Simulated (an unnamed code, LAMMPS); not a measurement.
**Relaxing water on graphene, from a frame at 360 K (186 atoms)**

Aim: bring water on graphene, from a frame at 360 K (186 atoms) to a nearby minimum of the energy and see what moves.

Main program and level: unnamed code; Kohn-Sham DFT, PBE+D4, PAW (set soft_2), plane waves.

### Step 1. Starting point

The cell holds 186 atoms: 96 C, 30 O and 60 H. Cell: a = 9.840 Å, b = 8.522 Å, c = 20.835 Å, α = 90.0°, β = 90.0°, γ = 90.0°. It derives from C (3 layer(s) of graphene, 4 x 2 rectangular cells, a = 2.46 A). 30 H2O placed at random, at 0.997 g/cm³, on a fixed slab of 3 layer(s) of graphene, 4 x 2 rectangular cells, a = 2.46 Å, filling the gap to the slab's periodic image; overlaps pushed apart, then 10 ps at 400 K with SPC/E water (Berendsen, Grigera and Straatsma, J. Phys. Chem. 91, 6269 (1987)); UFF radii (Rappe et al., J. Am. Chem. Soc. 114, 10024 (1992)) and scaled formal charges on the fixed solid. Snapshot after 20 ps at 360 K and fixed volume. Regions: solid, 96 atoms (96 C); liquid, 90 atoms (30 O and 60 H).

Limits known from the start: The network of contacts between molecules at the start is that of the classical potential that made the cell.

### Step 2. The classical run that made the cell

A classical potential supplies the starting structure, since it reaches far longer times than DFT.

This step: classical MD, SPC/E water (Berendsen, Grigera and Straatsma, J. Phys. Chem. 91, 6269 (1987)); UFF radii (Rappe et al., J. Am. Chem. Soc. 114, 10024 (1992)) and scaled formal charges on the fixed solid (LAMMPS 22 Jul 2025 - Update 4).

File in.lmp:

```
# water on graphene
units real
atom_style full
boundary p p p
bond_style harmonic
angle_style harmonic
dihedral_style opls
improper_style harmonic
special_bonds lj 0 0 0.5 coul 0 0 0.75
read_data data.lmp
group solid id <= 96
group liq subtract all solid
fix hold solid setforce 0 0 0
neigh_modify exclude group solid solid
neigh_modify delay 0 every 1 check yes one 4000
comm_modify cutoff 12.0
timestep 0.5
thermo_style custom step time temp pe press density
compute tl liq temp
thermo_modify temp tl
thermo_modify norm yes
# push overlapping molecules apart
pair_style soft 2.6
pair_coeff * * 0.0
variable a equal ramp(1,60)
fix ad all adapt 1 pair soft a * * v_a
velocity liq create 400 227048 mom yes dist gaussian
fix lim liq nve/limit 0.03
fix lan liq langevin 400 400 50 227049 zero yes
thermo 1000
run 3000 post no
unfix ad
pair_style lj/cut/coul/long 7.7
pair_modify mix arithmetic
# [... 22 lines left out ...]
compute msd liq msd com yes
thermo 5000
fix md liq nvt temp 360 360 100
run 20000 post no
print "== T360: mean square displacement over the hold $(c_msd[4]:%.2f) A^2"
unfix md
uncompute msd
write_dump all custom T360.dump id type xs ys zs modify sort id
```

Command:

```bash
lmp -in in.lmp -log none -nocite
```

Numbers of over 12 decimals in the logs are rounded to 6 here.

Log:

```text
LAMMPS (22 Jul 2025 - Update 4)
Reading data file ...
  orthogonal box = (0 0 0) to (9.84 8.52169 20.83467)
  186 atoms
  orthogonal box = (0 0 0) to (9.84 8.52169 20.83467)
  60 bonds
  30 angles
WARNING: Temperature for thermo pressure is not for group all
   Step          Time           Temp          PotEng         Press         Density
         0   0              400            0.15372293     5459.8071      1.6096385
      1000   500            436.62497      0.42210949     21752.478      1.6096385
      2000   1000           401.46114      0.27872741     20613.13       1.6096385
[... 36 lines left out ...]
[... 4 lines left out ...]
5000 steps with 186 atoms
WARNING: Neighbor exclusions used with KSpace solver may give inconsistent Coulombic energies
   Step          Time           Temp          PotEng         Press         Density
[... 2 lines left out ...]
     25000   24000          337.91934     -1.8068417     -229.02054      1.6096385
     30000   29000          306.36097     -1.7475184      1407.9829      1.6096385
     35000   34000          350.51243     -1.8142241      926.00693      1.6096385
     37000   36000          385.28403     -1.7909079      70.092937      1.6096385
20000 steps with 186 atoms
== T360: mean square displacement over the hold 35.67 A^2
```

The input also reads data.lmp (atoms, bonds and types; not printed here).

### Step 3. Single point at the start

The forces at the start show how far the geometry lies from a minimum of this functional.

File input.yaml:

```yaml
crystal:
  lattice:
    - [9.84, 0.0, 0.0]
    - [0.0, 8.52169, 0.0]
    - [0.0, 0.0, 20.83467]
  atoms:
    - { symbol: C, position: [0.0, 0.0, 0.0] }
    - { symbol: C, position: [0.125, 0.08333, 0.0] }
    - { symbol: C, position: [0.125, 0.25, 0.0] }
    - { symbol: C, position: [0.0, 0.33334, 0.0] }
    - { symbol: C, position: [0.0, 0.5, 0.0] }
    - { symbol: C, position: [0.125, 0.58334, 0.0] }
    - { symbol: C, position: [0.125, 0.75, 0.0] }
    - { symbol: C, position: [0.0, 0.83333, 0.0] }
    - { symbol: C, position: [0.25, 0.0, 0.0] }
    - { symbol: C, position: [0.375, 0.08333, 0.0] }
    - { symbol: C, position: [0.375, 0.25, 0.0] }
    - { symbol: C, position: [0.25, 0.33334, 0.0] }
    - { symbol: C, position: [0.25, 0.5, 0.0] }
    - { symbol: C, position: [0.375, 0.58334, 0.0] }
    - { symbol: C, position: [0.375, 0.75, 0.0] }
    - { symbol: C, position: [0.25, 0.83333, 0.0] }
    - { symbol: C, position: [0.5, 0.0, 0.0] }
    - { symbol: C, position: [0.625, 0.08333, 0.0] }
    - { symbol: C, position: [0.625, 0.25, 0.0] }
    - { symbol: C, position: [0.5, 0.33334, 0.0] }
    - { symbol: C, position: [0.5, 0.5, 0.0] }
    - { symbol: C, position: [0.625, 0.58334, 0.0] }
    - { symbol: C, position: [0.625, 0.75, 0.0] }
    - { symbol: C, position: [0.5, 0.83333, 0.0] }
    - { symbol: C, position: [0.75, 0.0, 0.0] }
    - { symbol: C, position: [0.875, 0.08333, 0.0] }
    - { symbol: C, position: [0.875, 0.25, 0.0] }
    - { symbol: C, position: [0.75, 0.33334, 0.0] }
    - { symbol: C, position: [0.75, 0.5, 0.0] }
    - { symbol: C, position: [0.875, 0.58334, 0.0] }
    - { symbol: C, position: [0.875, 0.75, 0.0] }
    - { symbol: C, position: [0.75, 0.83333, 0.0] }
    [... 148 atom lines left out ...]
    - { symbol: O, position: [0.36258, 0.60122, 0.50117] }
    - { symbol: H, position: [0.28523, 0.58958, 0.53193] }
    - { symbol: H, position: [0.36055, 0.70864, 0.48187] }
    - { symbol: O, position: [0.644, 0.56286, 0.48998] }
    - { symbol: H, position: [0.64862, 0.63455, 0.52792] }
    - { symbol: H, position: [0.54729, 0.53272, 0.4819] }
kpoints:
  mp_grid: { grid: [2, 2, 1] }
hamiltonian:
  xc: pbe
  dispersion: d4
scf:
  occupations: { method: gaussian, width: 0.025 }
output:
  forces: true
```

Command:

```bash
dft run input.yaml --threads 4 --pin off --max-ram 8192MiB --backend cpu --events-out ev --progress --plain --runs-dir out
```

Log:

```text
Engine: dft, aarch64-unknown-linux-gnu
Pseudopotentials: kind: paw
Pseudopotential: C, paw, valence charge 4, recommended cutoff 420 eV (normal), C.paw
Pseudopotential: O, paw, valence charge 6, recommended cutoff 420 eV (normal), O.paw
Pseudopotential: H, paw, valence charge 1, recommended cutoff 420 eV (normal), H.paw
[... 5 lines on functional and potentials left out ...]
Crystal: 186 atoms, lattice volume = 1747.059 Å³
Basis set: ecut = 420 eV, 34165 PW (Γ), exchange–correlation on 144×120×288 points (8 copies of the dense FFT grid, shifted against one another)
Bands: 498, of which v1, the nominal top of the filled ones, is band 312 counted from 1 (311 counted from 0)
Symmetry: 1 space group operations
Space group: P1 (ITA 1), of the structure as read, at distance tolerance 1.2e-4 Å
k-points: 4
[... 7 lines on functional and potentials left out ...]
Initial density: superposition of atomic densities (neutral atoms: chi_scale 0, normalization atom), corrected by the library's trained network
Initial wavefunctions: pseudopotential atomic-orbital guess
Functional: x = pbe(κ = 0.804, μ = 0.219515), c = pbe(β = 0.066725)
SCF iter   1: F=—  HF=-42093.152133 eV  |F-HF|=—  |Δ(HF+E_count)|=         —  Δρ=3.09e-3  dr2=2.40e-1  ethr=1.77e-3  ⟨swp⟩=6.0  Hψ=8920  notcnv=0  defer=249
preconditioner: auto → Resta (q_TF=auto, 2.298 Å⁻¹)  ε∞=2.8  [insulator: Δε(μ)=0.715 eV  Ē_g=16.470 eV  σ=0.025 eV  W_gap=1.00  n_scr=354 (ndim 8)  ℏωp=22.2 eV  f_vac=0.173  D(μ)=0.00/eV (n_scr^D=0)  ε∞_Penn≈2.8]
SCF iter   2: F=—  HF=-42093.085625 eV  |F-HF|=—  |Δ(HF+E_count)|=   6.65e-2  Δρ=1.51e-3  dr2=5.17e-2  ethr=3.84e-5  ⟨swp⟩=2.0  Hψ=3121  notcnv=0  defer=712
SCF iter   3: F=—  HF=-42093.070830 eV  |F-HF|=—  |Δ(HF+E_count)|=   1.48e-2  Δρ=6.00e-4  dr2=9.42e-3  ethr=8.28e-6  ⟨swp⟩=2.0  Hψ=2544  notcnv=0  defer=164
automatic band count: iteration 3 solves 361 bands in place of 498: the levels show a gap, and the empty bands left out lie too high to hold charge; the band table lists the bands solved (type scf.n_extra_bands for more)
SCF iter   4: F=—  HF=-42093.069805 eV  |F-HF|=—  |Δ(HF+E_count)|=   1.02e-3  Δρ=2.24e-4  dr2=1.30e-3  ethr=1.51e-6  ⟨swp⟩=2.5  Hψ=2542  notcnv=0  defer=164
SCF iter   5: F=—  HF=-42093.069854 eV  |F-HF|=—  |Δ(HF+E_count)|=   4.89e-5  Δρ=8.11e-5  dr2=1.94e-4  ethr=2.08e-7  ⟨swp⟩=2.0  Hψ=2524  notcnv=0  defer=164
SCF iter   6: F=—  HF=-42093.069878 eV  |F-HF|=—  |Δ(HF+E_count)|=   2.32e-5  Δρ=3.75e-5  dr2=4.37e-5  ethr=3.10e-8  ⟨swp⟩=2.2  Hψ=2525  notcnv=0  defer=164
SCF iter   7: F=—  HF=-42093.071101 eV  |F-HF|=—  |Δ(HF+E_count)|=   1.22e-3  Δρ=1.17e-5  dr2=3.77e-6  ethr=7.01e-9  ⟨swp⟩=2.0  Hψ=2565  notcnv=0  defer=164
SCF iter   8: F=—  HF=-42093.071102 eV  |F-HF|=—  |Δ(HF+E_count)|=   1.27e-6  Δρ=5.89e-6  dr2=1.30e-6  ethr=6.04e-10  ⟨swp⟩=2.8  Hψ=2629  notcnv=0  defer=164
SCF iter   9: F=-42093.071102 eV  HF=-42093.071102 eV  |F-HF|=1.32e-8  |Δ(HF+E_count)|=   1.14e-7  Δρ=1.65e-6  dr2=6.27e-8  ethr=1.60e-11  ⟨swp⟩=3.0  Hψ=6021  notcnv=0
SCF 1 converged in 9 iterations: F = -42093.071102 eV  dr2 = 6.27e-8
  greatest PAW one-centre occupation: 0.864 electrons in one spin orbital (limit 2), on the O atom at site 171 (counted from 0), in its partial waves of l = 0
SCF converged after 9 iterations
Free energy (F): -42093.071102 eV
Harris-Foulkes:  -42093.071102 eV  (|F-HF|=1.32e-8)
Internal energy: -42093.071102 eV  (E = F + TS)
E sigma→0 (E₀):  -42093.071102 eV
Fermi energy:    3.397516 eV
--- Per-component energies (eV) ---
  E_band       = -3708.347147
  E_kinetic    = 14799.762756
  E_local      = -58211.912518  (includes V_loc(G=0)·N_el)
  E_nonlocal   = 4168.968487
  E_hartree    = 23254.269905
  E_xc         = -7334.559397
  E_vxc        = -9189.866767  (∫ρ·V_xc dr)
  E_paw        = -14328.267395  (= ΣΔE_a)
  E_vpaw       = -1783.838812  (= ΣTr[D̂ρ^β])
  E_aug_tail   = 0.006189  (compensation charges beyond the density's cutoff)
  E_ewald      = -4422.827667
  E_disp       = -18.511463  (pairwise vdW)
  E_smearing   = -0.000000  (= −TS)
  E_closure    = 0.000000  (closes the sum)
  Σ components = -42093.071102   (vs F -42093.071102, Δ=0.00e0)
--- Forces (eV/Å), atoms counted from 1 ---
  atom   1  C     -0.01992027    -0.00922235     0.00053059
  atom   2  C     -0.02052553     0.03409686    -0.01408608
  atom   3  C     -0.04398630    -0.02968855     0.00065983
  atom   4  C     -0.01636988     0.03819128     0.00967699
  atom   5  C      0.01952828    -0.05027220     0.00907567
  atom   6  C      0.00669920     0.02169214    -0.01799454
  atom   7  C      0.01904403    -0.04270629    -0.00613898
  atom   8  C      0.01576968     0.06158516    -0.03052735
  atom   9  C     -0.03644979    -0.06770501     0.00529027
  atom  10  C     -0.01146065    -0.06386062     0.01860746
  atom  11  C     -0.01636453    -0.00821631    -0.01921615
  atom  12  C     -0.08757328     0.11831943    -0.02037096
  atom  13  C      0.00647807     0.00057939     0.00949340
  atom  14  C     -0.01272258     0.04173769     0.00819103
[...]
atom 185  H     -0.77482738    -0.44832777    -0.58495094
  atom 186  H      0.78203799     0.74258611     0.47701840
  max |Σ_I F_I| component: 4.80e-5 eV/Å
```

Wall time 81 s (4 threads of Arm Neoverse V2, shared host); peak memory 5.3 GiB.

The program notes that it cut back its work space to fit the memory limit.

Numbers from this run:

- free energy: -42093.0711 eV
- free energy per atom: -226.3068 eV/atom
- SCF cycles: 9
- r.m.s. force component: 0.3888 eV/Å
- longest force: 1.64 eV/Å
- Fermi energy: 3.398 eV

The r.m.s. force component of 0.39 eV/Å sets the starting point.

Length of the force by element:

```csv
element,coordination,atoms,mean length of the force (eV/Å),spread,least,most
C,all,96,0.0562,0.0232,0.0115,0.149
H,all,60,1.04,0.312,0.247,1.64
O,all,30,0.618,0.276,0.179,1.27
```

(Part 1 of 3 ends here.)

[Logs are printed without paths, hosts, clocks, repeated set-up lines and the standing remarks that a program may print on its own settings, such as how far it seeks lower states.]

[Hosts, paths, dates, database ids (printed as entryN), source tags and the programs' standing remarks are cut or masked in the printed files.]
